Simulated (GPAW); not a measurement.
# Nb L₃ ELNES/XANES of NbRh3 (Pm-3m) from DFT, part 3 of 3

Aim: the near-edge shape at the Nb L₃ edge of NbRh3 (Pm-3m), and what the core hole does to it.

GPAW 26.7.0; X-ray absorption from dipole matrix elements to empty bands, plane-wave PAW LDA.

So far. Step 3 (Spectrum without a core hole, Nb atom 4): Main maxima below 30 eV (height): 1.8 eV (3.91), 5.6 eV (0.91), 9.8 eV (0.60), 15.8 eV (0.89), 22.2 eV (0.55) and 29.8 eV (0.73). At an L edge the dipole rule selects empty d (and weakly s) states on the absorber, and the strong line at the onset measures the empty part of its d band. Step 5 (Spectrum with XCH, Nb atom 4): Main maxima below 30 eV (height): 1.0 eV (4.53), 5.0 eV (0.74), 9.4 eV (0.60), 15.2 eV (0.92), 22.0 eV (0.57) and 29.2 eV (0.74). 

## 7. Spectrum with XCH, Nb atom 4

A smaller cell brings the holes closer; here they are 3.9 Å apart.

Changed against the first core-hole run: supercell atoms from 8 to 4.

xas.py

```python
import numpy as np
from ase import Atoms
from ase.parallel import parprint, paropen
from gpaw import GPAW, PW, FermiDirac, Mixer, MixerDif, setup_paths
from gpaw.test import gen
setup_paths.insert(0, '.')
gen('Nb', name='fch2p', xcname='LDA', corehole=(2, 1, 1), write_xml=True)
from gpaw.mpi import world
world.barrier()

atoms = Atoms('Rh3Nb',
    cell=[[3.865, 0, 0],
     [0, 3.865, 0],
     [0, 0, 3.865]],
    scaled_positions=[[0.5, 0.5, 0],
     [0.5, 0, 0.5],
     [0, 0.5, 0.5],
     [0, 0, 0]],
    pbc=True)
atoms.calc = calc = GPAW(legacy_gpaw=True, mode=PW(430, force_complex_dtype=True), xc='LDA', setups={3: 'fch2p'},
    kpts={'size': (6, 6, 6), 'gamma': True}, occupations=FermiDirac(0.1),
    charge=-1, mixer=Mixer(0.1, 5, 50), maxiter=150,
    convergence={'density': 0.0001, 'eigenstates': 1e-6}, txt='scf.txt')
energy = atoms.get_potential_energy() + calc.get_reference_energy()
ef = calc.get_fermi_level()
out = dict(energy=energy, fermi=ef, forces=atoms.get_forces().tolist())
parprint(f'all-electron energy {energy:.4f} eV, Fermi level {ef:.4f} eV')
ev = np.array([[calc.get_eigenvalues(k, s) for k in range(len(calc.get_ibz_k_points()))] for s in range(calc.get_number_of_spins())])
out['homo'], out['lumo'], out['counts'] = ev[ev < ef].max(), ev[ev > ef].min(), sorted(set((ev < ef).sum((0, 2)).tolist()))
out['filled'] = (ev[:, 0] < ef).sum(1).tolist()

from ase.units import Ha
from gpaw.xas import dipole_matrix_elements
nb = int(calc.get_number_of_electrons() / 2) + 58
top = nb
nscf = calc.fixed_density(kpts={'size': (7, 7, 7), 'gamma': True},
    convergence={'eigenstates': 1.0}, txt='nscf.txt')
nscf.diagonalize_full_hamiltonian(nbands=nb)
cell = atoms.cell.array
ops = [cell.T @ U.T @ np.linalg.inv(cell.T) for U in nscf.wfs.kd.symmetry.op_scc]
E = np.arange(-6, 34, 0.1)
fwhm = np.interp(E, [4, 25], [1.66, 3.5])
Y, X, zero, highest = 0, 0, 1e9, 1e9
for spin in range(nscf.get_number_of_spins()):
    wfs = nscf.wfs
    mine = wfs.bd.get_slice()  # this rank's bands
    A = dipole_matrix_elements(wfs.setups[3])
    eps = np.zeros((wfs.kd.nibzkpts, nb))
    d = np.zeros((3, A.shape[1], wfs.kd.nibzkpts, nb), complex)
    for kpt in wfs.kpt_u:
        if kpt.s == spin and 3 in kpt.P_ani:
            eps[kpt.k, mine] = kpt.eps_n * Ha
            d[:, :, kpt.k, mine] = (kpt.weight * wfs.nspins / 2) ** 0.5 * np.inner(A, kpt.P_ani[3])
    world.sum(eps)
    world.sum(d)
    T = np.einsum('amkn,bmkn->abkn', d, d.conj()).real
    T = sum(np.einsum('ai,ijkn,bj->abkn', R, T, R) for R in ops) / len(ops)
    empty = eps > ef
    zero, highest = min(zero, eps[empty].min()), min(highest, eps[:, top - 1].min())
    lines = [(eps, T, empty)] if spin == 0 else lines + [(eps, T, empty)]
for eps, T, empty in lines:
    f = np.einsum('aakn->akn', T).reshape(3, -1)
    x = eps.ravel() - zero
    w = np.interp(x, E, fwhm) / 2.35482
    g = np.exp(-0.5 * ((E[:, None] - x) / w) ** 2) / (w * (2 * np.pi) ** 0.5)
    Y = Y + (f * empty.ravel()) @ g.T
    X = X + (f * ~empty.ravel()) @ g.T
out.update(E=E.round(2).tolist(), xas=Y.tolist(), xes=X.tolist(), zero=zero, valid=highest - zero, nk=len(eps), nb=nb)
for i in range(0, len(E), 10):
    parprint(f'{E[i]:7.2f}', *(f'{v:10.3e}' for v in Y[:, i]))
import json
with paropen('out.json', 'w') as f:
    json.dump(out, f)
```

Started as:

```
OMP_NUM_THREADS=1 mpirun -n 4 gpaw python xas.py
```

Numbers of over 12 decimals in the logs are rounded to 6 here.

Output:

```text
Input parameters:
  charge: -1
  convergence: {density: 0.0001,
                eigenstates: 1e-06}
  kpts: {gamma: True,
         size: (6, 6, 6)}
  maxiter: 150
  mixer: {backend: pulay,
          beta: 0.1,
          method: separate,
          nmaxold: 5,
          weight: 50}
  mode: {ecut: 430.0,
         force_complex_dtype: True,
         name: pw}
  occupations: {fixmagmom: False,
[...]
*d    :     0.513902
--------------------------------

Diagonalizing with gridspacing h=0.050

state   all-electron     PAW
-------------------------------
4s:      -2.669033    -2.669484
4p:      -1.758002    -1.758878
4d:      -0.486098    -0.486625
*f:                   -0.027948
-------------------------------
all-electron energy -491471.6696 eV, Fermi level 11.7550 eV
[...]
32.00  7.310e-06  7.310e-06  7.310e-06
  33.00  6.112e-06  6.112e-06  6.112e-06
[key lines of the parts left out:]
Converged after 16 iterations.
Dipole moment: (-0.000000, -0.000000, -0.000000) |e|*Ang
Free energy:    -47.479373
Fermi level: 11.75502
```

It took 15 s on 4 MPI ranks of AMD EPYC 9R14 (Zen 4), shared host; peak memory 0.36 GiB; 60 s of CPU time.

These settings depart from the first run's and aren't meant as converged.

Against the first run the r.m.s. difference is 5 %. The highest intensity below 24 eV stays at 1.0 eV.

| E (eV) | first run | this run |
| --- | --- | --- |
| -2.0 | 0.01 | 0.01 |
| -0.5 | 1.26 | 1.40 |
| 1.0 | 4.53 | 4.57 |
| 2.5 | 1.94 | 1.73 |
| 4.0 | 0.63 | 0.78 |
| 5.5 | 0.70 | 0.68 |
| 7.0 | 0.42 | 0.41 |
| 8.5 | 0.51 | 0.54 |
| 10.0 | 0.55 | 0.53 |
| 11.5 | 0.43 | 0.47 |
| 13.0 | 0.62 | 0.67 |
| 14.5 | 0.87 | 0.85 |
| 16.0 | 0.86 | 0.82 |
| 17.5 | 0.57 | 0.58 |
| 19.0 | 0.39 | 0.41 |
| 20.5 | 0.48 | 0.50 |
| 22.0 | 0.57 | 0.58 |
| 23.5 | 0.47 | 0.46 |
| 25.0 | 0.40 | 0.40 |
| 26.5 | 0.50 | 0.52 |
| 28.0 | 0.67 | 0.70 |
| 29.5 | 0.73 | 0.73 |
| 31.0 | 0.58 | 0.56 |

## 8. What the core hole does

Both curves are counted from their own zero, so only the shift of weight within the empty states shows.

| E (eV) | no hole | XCH |
| --- | --- | --- |
| -2.0 | 0.00 | 0.01 |
| -1.0 | 0.05 | 0.38 |
| 0.0 | 0.66 | 2.71 |
| 1.0 | 2.94 | 4.53 |
| 2.0 | 3.79 | 3.01 |
| 3.0 | 2.21 | 1.14 |
| 4.0 | 0.98 | 0.63 |
| 5.0 | 0.85 | 0.74 |
| 6.0 | 0.85 | 0.62 |
| 7.0 | 0.56 | 0.42 |
| 8.0 | 0.42 | 0.43 |
| 9.0 | 0.52 | 0.58 |
| 10.0 | 0.59 | 0.55 |
| 11.0 | 0.48 | 0.43 |
| 12.0 | 0.43 | 0.47 |
| 13.0 | 0.51 | 0.62 |
| 14.0 | 0.67 | 0.80 |
| 15.0 | 0.84 | 0.91 |
| 16.0 | 0.89 | 0.86 |
| 17.0 | 0.76 | 0.67 |
| 18.0 | 0.57 | 0.48 |
| 19.0 | 0.43 | 0.39 |
| 20.0 | 0.41 | 0.43 |
| 21.0 | 0.49 | 0.53 |
| 22.0 | 0.55 | 0.57 |
| 23.0 | 0.52 | 0.51 |
| 24.0 | 0.43 | 0.42 |
| 25.0 | 0.38 | 0.40 |
| 26.0 | 0.40 | 0.45 |
| 27.0 | 0.49 | 0.56 |
| 28.0 | 0.60 | 0.67 |
| 29.0 | 0.70 | 0.74 |
| 30.0 | 0.73 | 0.70 |
| 31.0 | 0.64 | 0.58 |
| 32.0 | 0.51 | 0.46 |

With each curve scaled to its own mean, the area from −2 to 6 eV with the hole is 13.5 against 11.9, and the centre of weight from −1 to 20 eV moves by -0.7 eV (first and strongest maxima below 20 eV: 1.8 eV (3.91), 5.6 eV (0.91) and 15.8 eV (0.89) without the hole, 1.0 eV (4.53), 5.0 eV (0.74) and 15.2 eV (0.92) with it); the shape changes all the same, by 48 % r.m.s.

## 9. Summary of results

| Quantity | Value |
| --- | --- |
| absorber and edge | Nb L₃, atom 4 of the ground-state input (counted from 1) |
| surroundings | 12 Rh at 2.73 Å (cuboctahedral, site symmetry m-3m) |
| highest intensity below 24 eV | 1.0 eV above the zero, height 4.53 |

In words: The Nb L₃ edge of atom 4, with 12 Rh at 2.73 Å (cuboctahedral, site symmetry m-3m), has its highest intensity of the first 24 eV at 1.0 eV above the zero, 4.5 times the mean level of the first 20 eV (Gaussian full width 1.66 eV up to 4 eV, rising linearly to 3.5 eV at 25 eV). With each curve scaled to its own mean, the area from −2 to 6 eV with the hole is 13.5 against 11.9, and the centre of weight from −1 to 20 eV moves by -0.7 eV (first and strongest maxima below 20 eV: 1.8 eV (3.91), 5.6 eV (0.91) and 15.8 eV (0.89) without the hole, 1.0 eV (4.53), 5.0 eV (0.74) and 15.2 eV (0.92) with it); the shape changes all the same, by 48 % r.m.s. A cell with holes 3.9 Å apart changes the curve by 5 % r.m.s. (5 % after the best shift). Only the L₃ part is meant: spin–orbit coupling of the core level isn't computed and the L₂ copy isn't added. The script folds with a Gaussian, whereas the core hole's own line is a Lorentzian, so the onset is too steep and the first peak too high. The holes are only 5.5 Å apart, so the shape is probably not converged with cell size; no larger cell was run here. Lifetime broadening is put in by hand, and intensities beyond about 20 eV depend on it and on the partial waves; weight that the partial waves miss at high energy is lost. The structure is a published determination, not relaxed.

[Banner, clock and machine lines of the logs are left out without a mark of their own.]

[Logs are printed without paths, hosts, clocks, repeated set-up lines and the standing remarks that a program may print on its own settings, such as how far it seeks lower states.]

[Hosts, paths, dates, database ids (printed as entryN), source tags and the programs' standing remarks are cut or masked in the printed files.]

[Lists of maxima count a maximum above −3 eV only where it reaches 4 % of the highest in the window and stands out from its surroundings by 2 % of it (1.5 % where it reaches 55 %); shoulders and weaker maxima are passed over, and of the rest the first, up to two pre-edge ones and the few strongest are named.]
